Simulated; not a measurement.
# The substitutional impurity Ba_Ga in GaN (P6_3mc) at charge +1, part 2 of 2

Wanted: the geometry of Ba_Ga at charge +1 in GaN (P6_3mc), and the states that it brings. We take a cell of 72 host atoms with 1 Ga taken out and 1 Ba put in.

Plane-wave PAW DFT, r2SCAN; relaxation and single points of a defect supercell at fixed charge in a uniform background.

So far: The starting structure; Relaxation, r2SCAN.

### Step 2. Relaxation, r2SCAN (continued)

Level of this step: plane-wave PAW DFT, r2SCAN; relaxation of all atoms of a defect supercell at fixed charge in a uniform background; PAW set soft_1.

Step by step:

```csv
step,energy less that of the first step (eV),largest force component (eV/Å)
1,0.0000,9.6386
2,-5.7399,4.9080
3,-8.2724,1.5360
4,-8.6926,0.4077
5,-8.7514,0.1892
6,-8.7652,0.0792
7,-8.7674,0.1251
8,-8.7708,0.0368
9,-8.7713,0.0193
```

The atoms that moved most (Å, from the sites as typed, ahead of the random displacement, the mean shift of all atoms taken out):

```csv
atom,dx,dy,dz,length
N40,0.001,-0.002,0.530,0.530
N35,0.369,-0.213,-0.176,0.461
N43,-0.014,0.376,-0.170,0.413
N11,-0.327,-0.172,-0.166,0.405
Ga37,0.051,-0.030,0.134,0.146
Ga33,0.058,-0.033,-0.123,0.140
Ga13,-0.050,-0.028,0.127,0.140
Ga45,-0.002,0.055,0.128,0.139
```

The largest force component ends at 0.0193 eV/Å, within the tolerance of 0.02 eV/Å. The energy fell by 8.77 eV, counted from the randomly displaced start.

Neighbours of Ba34 at the end:

```csv
atom,distance (Å)
N40,2.384
N35,2.397
N43,2.411
N11,2.413
Ga37,3.212
Ga58,3.218
Ga26,3.224
Ga66,3.236
Ga45,3.243
Ga2,3.244
Ga13,3.251
Ga42,3.283
N36,3.285
Ga10,3.287
```

### Step 3. Single point

The relaxed structure is kept and the sampling changed to a 2×2×2 shifted mesh. This run also reports how far each state near the gap is spread, and the spin density at the nuclei.

The sampling is now a 2×2×2 shifted mesh.

Input file qp1_M2.point/input.yaml:

```yaml
crystal:
  checkpoint: "../qp1_M2.relax.run"
  host: checkpoint
total_charge: 1
basis:
  ecutwfc: 500
  xc_grid: 2
hamiltonian:
  xc: r2scan
  pseudopotentials: { kind: paw, paw: { folder: soft_1 } }
kpoints:
  mp_grid: { grid: [2, 2, 2], shift: [0.5, 0.5, 0.5] }
magnetization:
  spin_polarized: true
  initial_magnetization: 2
  spin_locking: { lock_magnetization: hard }
scf:
  occupations: { method: fermi_dirac, width: 0.01 }
  max_iter: 60
output:
  forces: true
  eigenvalues: true
  charged_corrections:
    epsilon: [5.83, 5.83, 6.02]
    static_epsilon: [10.1, 10.1, 11.19]
    defect_position: [0.444444, 0.555556, 0.499553]
  eigenstates: { localisation: true }
  populations: true
  efg: {}
checkpoint:
  read: "../qp1_M2.relax.run"
  write: "../qp1_M2.point.run"
  compress: false
  write_wavefunctions: false
  write_every: 100000
```

Command:

```sh
> dft run input.yaml --threads 4 --pin off --max-ram 15073MiB --backend cpu --events-out ev --progress --plain --runs-dir out
```

Numbers of over 12 decimals in the logs are rounded to 6 here.

The log of the run:

```text
[...]
crystal.checkpoint: the structure is that of <dir>, a `relax` run, at its step 9: its result, under r2scan at a charge of 1 e; 72 atoms read, 0 with a starting moment; crystal.structure_sha256 for this input is
Ba: output.efg is read without spin–orbit coupling, which moves field gradients at and beside such atoms by some per cent and up to a factor of two; PAW files take it under magnetization.noncollinear and magnetization.spin_orbit
[...]
Crystal: 72 atoms, lattice volume = 818.845 Å³
Basis set: ecut = 500 eV, 20899 PW (Γ), exchange–correlation on 144×144×160 points (8 copies of the dense FFT grid, shifted against one another)
Bands: 395, of which v1, the nominal top of the filled ones, is band 322 counted from 1 (321 counted from 0)
Symmetry: 1 space group operations
[...]
k-points: 4 of 8 (time reversal used)
[...]
Stability of the state it starts from, as read at its close in the collinear treatment: not read, because the mixer in use, unlike msr1, does not test its closes by its own steps (another_mixer); its run was given moments
Starting moments: Σ|m| = 2 μB on 72 of 72 sites; this step starts from the density that it was given
[...]
SCF iter  15: F=-152529.580270 eV  HF=-152529.580270 eV  |F-HF|=4.57e-9  |Δ(HF+E_count)|=   2.50e-9  Δρ=1.16e-6 (↑8.87e-7 ↓1.16e-6)  dr2=1.89e-8  dr2_τ=3.27e-10  dr2_m=1.68e-9  M=2.000 μB ∫|m|=2.318 μB  ethr=1.55e-11  ⟨swp⟩=3.0  Hψ=8340  notcnv=0
SCF 1 converged in 15 iterations: F = -152529.580270 eV  dr2 = 1.89e-8
[...]
this state was not tested for a lower state beside it, because the mixer in use, unlike msr1, does not test its closes by its own steps (another_mixer; see scf.mixing.algorithm and scf.lower_state_search)
SCF converged after 15 iterations
Magnetization: 2.0000 μB (323.0000 up, 321.0000 down)
Absolute magnetization: 2.3198 μB (∫|ρ↑−ρ↓|, with the PAW one-centre terms)
[...]
Per-site moments (μB) at R_I (Å): [(4.8669186136404654e-5, 0.797058), (0.00137969, 0.788588), (0.00278056, 0.799629), [... 69 left out ...]
Free energy (F): -152529.580270 eV
[...]
Internal energy: -152529.580264 eV  (E = F + TS)
E sigma→0 (E₀):  -152529.580267 eV
Entropy (-TS):   -0.000006 eV (-0.000 meV/atom)
Fermi energy:    10.077036 (↑ 11.336463, ↓ 10.077036) eV
[...]
--- Forces (eV/Å), atoms counted from 1 ---
  atom   1  Ga     0.00036195     0.00298163     0.00945696
  atom   2  Ga    -0.04562276    -0.00706450    -0.01934189
  [... 7 atoms left out ...]
  atom  10  Ga     0.01097052     0.00635798     0.04161922
  atom  11  N     -0.03482878    -0.22116710     0.07689014
  [... 22 atoms left out ...]
  atom  34  Ba    -0.02030916     0.02467045    -0.16292861
  atom  35  N      0.02128066    -0.01444617    -0.08862041
  atom  36  N     -0.04318232     0.02873954     0.00803607
  [... 3 atoms left out ...]
  atom  40  N     -0.07813569     0.04112634     0.07159945
  [... 1 atom left out ...]
  atom  42  Ga    -0.00780803    -0.01696508     0.04810717
  atom  43  N      0.17606327     0.14142472     0.07644273
  [... 22 atoms left out ...]
  atom  66  Ga    -0.02655478     0.03465215    -0.01884417
  [... 6 atoms left out ...]
  max |Σ_I F_I| component: 3.93e-3 eV/Å
--- PAW observables at the nuclei: V_zz in 10²¹ V/m², potentials from the cell's mean, atoms counted from 1 ---
  [... 2 lines on atoms farther from the defect left out ...]
  atom   2  Ga V_zz =    -3.006027   η = 0.1067   by run symmetry: allowed
            electrostatic potential = -4135.570175 V   contact ρ = 191345.437533 e/Å³   contact ρ_s (e/Å³): all electrons -0.526290, valence -0.518457
  [... 14 lines on atoms farther from the defect left out ...]
  atom  10  Ga V_zz =    -3.047812   η = 0.1683   by run symmetry: allowed
[...]
atom  11  N  V_zz =    -1.048605   η = 0.9615   by run symmetry: allowed
[...]
atom  34  Ba V_zz =    -4.789885   η = 0.0980   by run symmetry: allowed
[...]
atom  35  N  V_zz =    +1.922427   η = 0.3986   by run symmetry: allowed
[...]
atom  36  N  V_zz =    -0.685671   η = 0.0950   by run symmetry: allowed
[...]
atom  40  N  V_zz =    -3.656972   η = 0.0330   by run symmetry: allowed
[...]
atom  42  Ga V_zz =    -3.098947   η = 0.2160   by run symmetry: allowed
[...]
atom  43  N  V_zz =    +1.188099   η = 0.7543   by run symmetry: allowed
[...]
atom  66  Ga V_zz =    -3.090883   η = 0.1881   by run symmetry: allowed
[...]
F Makov-Payne    = n/a  (the rows are of the electrons' constant alone; dft place-levels tells what screens the charge)
[...]
--- Band table (eV; the first three rows and the last of 8) ---
[...]
[... further k-points left out ...]
--- Löwdin populations: 72 sites ---
  site symbol       q [e]    m [muB]
     0     Ga     12.1352    -0.0006
     1     Ga     12.1987    -0.0171
  [... 7 atoms left out ...]
     9     Ga     12.1936    -0.0166
    10      N      5.8515     0.4196
  [... 22 atoms left out ...]
    33     Ba      7.8394     0.0727
    34      N      5.8198     0.5123
    35      N      5.8068     0.0389
  [... 3 atoms left out ...]
    39      N      5.9260     0.2142
  [... 1 atom left out ...]
    41     Ga     12.1942    -0.0172
    42      N      5.8432     0.4419
  [... 22 atoms left out ...]
    65     Ga     12.1998    -0.0179
  [... 6 atoms left out ...]
  spilling = 0.002161 (of n_electrons = 644.000000)
```

Elapsed: 10 min, on 4 threads of Arm Neoverse V1, shared host; peak memory 8 GiB.

Under r2SCAN at a 2×2×2 shifted mesh the largest force component on this structure is 0.22 eV/Å, so it isn't at rest in these settings.

From eigenstates.tsv, first k-point; energies on the run's zero. The participation number counts the atoms that a state is spread over, of 72; bands count from 0.

```csv
spin,band,energy (eV),occupation,participation,largest share on,share
down,315,9.154,1.00,45.0,N39,0.04
down,316,9.202,1.00,42.2,N60,0.04
down,317,9.348,1.00,45.9,N23,0.03
down,318,9.448,1.00,44.4,N39,0.04
down,319,9.671,1.00,9.2,N35,0.19
down,320,9.947,1.00,6.0,N40,0.37
down,321,10.321,0.00,7.1,N11,0.24
down,322,10.371,0.00,5.6,N35,0.38
down,323,13.654,0.00,66.6,N19,0.02
down,324,14.325,0.00,53.5,N32,0.03
down,325,14.446,0.00,56.7,N72,0.04
up,317,9.115,1.00,43.1,N43,0.04
up,318,9.178,1.00,41.5,N23,0.04
up,319,9.281,1.00,24.1,N11,0.13
up,320,9.352,1.00,44.2,N43,0.04
up,321,9.445,1.00,44.2,N39,0.04
up,322,9.674,1.00,4.9,N40,0.43
up,323,13.609,0.00,66.4,N19,0.03
up,324,14.290,0.00,52.8,Ba34,0.04
up,325,14.390,0.00,56.9,N72,0.03
up,326,14.650,0.00,59.9,Ba34,0.05
up,327,14.676,0.00,59.4,Ba34,0.04
```

Under r2SCAN at the first k-point of a 2×2×2 shifted mesh, the highest filled state is spin down, spread over 6 of 72 atoms, and the lowest empty one, 0.37 eV above it, is spin down, spread over 7 of 72 atoms.

Valence electrons by atom (Löwdin), nearest atoms first, with the excess over far atoms of the same element, which can also hold differences between inequivalent host sites (the log counts sites from 0):

```csv
atom,distance from the centre (Å),electrons,excess
Ba34,0.11,7.839,-
N11,2.35,5.851,0.041
N43,2.36,5.843,0.033
N35,2.41,5.820,0.010
N40,2.48,5.926,0.116
N36,3.19,5.807,-0.004
Ga2,3.24,12.199,0.065
Ga66,3.24,12.200,0.066
```

The largest moments in the atoms' spheres: N35 0.37, N43 0.32, N11 0.30, N40 0.16, N59 0.09, N27 0.09 μB.

Contact couplings A = (2/3) μ0 ge μB gN μN ρs / (2S h), for each element's most abundant magnetic isotope:

```csv
atom,isotope,distance from the centre (Å),contact spin density (e/Å³),A (MHz)
Ga58,69Ga,3.26,-0.561,-44.7
Ga26,69Ga,3.26,-0.551,-43.9
Ga66,69Ga,3.24,-0.543,-43.3
Ga42,69Ga,3.24,-0.533,-42.5
Ga2,69Ga,3.24,-0.526,-42.0
Ga10,69Ga,3.24,-0.524,-41.8
Ga41,69Ga,3.30,-0.335,-26.7
Ga33,69Ga,3.32,-0.327,-26.0
Ga9,69Ga,3.30,-0.324,-25.8
Ga50,69Ga,5.51,-0.251,-20.0
```

From the caveats of place-levels on the r2SCAN run of this state at a 2×2×2 shifted mesh, each cut to its opening words:

- charge +1 (2 μB): it parts from the run at its places by a charge that spreads by about 1.5 Å along one vector (1.4 Å or more is wide), by its potential at epsilon [5.83, 5.83, [...]
- charge +1 (2 μB): its alignment with the host at atomic sites is doubtful: the mean over the far sites moves by -0.0553 eV from their farther parts to their nearer, more than [...]
- charge +1 (2 μB): its displacements don't fall off away from the defect: farther atoms stand 0.029 Å off the host's places
- charge +1 (2 μB): flagged: stability check not made

### Step 4. Results

| Quantity | Value |
| --- | --- |
| charge | +1 |
| total moment | 2.00 μB, locked in the input |
| energy gained in the first finished relaxation of this state as set up | 8.77 eV, from the randomly displaced start |
| largest displacement from the ideal sites | 0.53 Å |
| neighbours of Ba34 | N 2.38, N 2.40, N 2.41, N 2.41, Ga 3.21, Ga 3.22, Ga 3.22, Ga 3.24, Ga 3.24, Ga 3.24, Ga 3.25 Å |
| correction by place-levels, image charge and alignment (r2SCAN) | 0.45 eV |
| move of Ba34 off its site | 0.11 Å |
| highest filled state at the first k-point | spin down, spread over 6 of 72 atoms |
| lowest empty state at the first k-point | 0.37 eV above it, spin down, spread over 7 of 72 atoms |
| largest moment in an atom's sphere | 0.37 μB on N35 |

In words: At charge +1 the cell relaxes by 8.77 eV from its start (a figure that depends in part on that start) in its first finished relaxation; after the last one (r2SCAN) atoms stand up to 0.53 Å from the ideal sites; at the first k-point the highest filled state is spread over 6 of 72 atoms and the lowest empty one lies 0.37 eV above it. place-levels (r2SCAN) holds charge +1 at 2 μB (lowest) and 0 μB (0.33 eV over the lowest), and puts (+1/0) at 0.27 eV above the valence top, with a gap of 2.35 eV. The energy fell by 8.771 eV from the randomly displaced start; against the sites as typed, N40 ends farthest off, by 0.53 Å, once the mean shift is taken out. Against a neutral run at the same places, place-levels reads the difference in charge as wide (1.52 Å where it is widest against the cell, wide from 1.43 Å); the carrier so read can be that of either run. What this leaves open: r2SCAN makes the gap too small and tends to spread out bound carriers; spin–orbit coupling, which can matter with heavy atoms, is left out; force components of up to 0.22 eV/Å remain in a run at the final settings.

[Logs are printed without paths, hosts, clocks, repeated set-up lines and the standing remarks that a program may print on its own settings, such as how far it seeks lower states.]

[Hosts, paths, dates, database ids (printed as entryN), source tags and the programs' standing remarks are cut or masked in the printed files.]

[A defect's name tells the site on which it was built; relaxed atoms can leave that site.]

[For some hosts the program warned that the k-mesh of the response run may be too coarse for force constants and the static dielectric constant; such warnings are not shown here.]
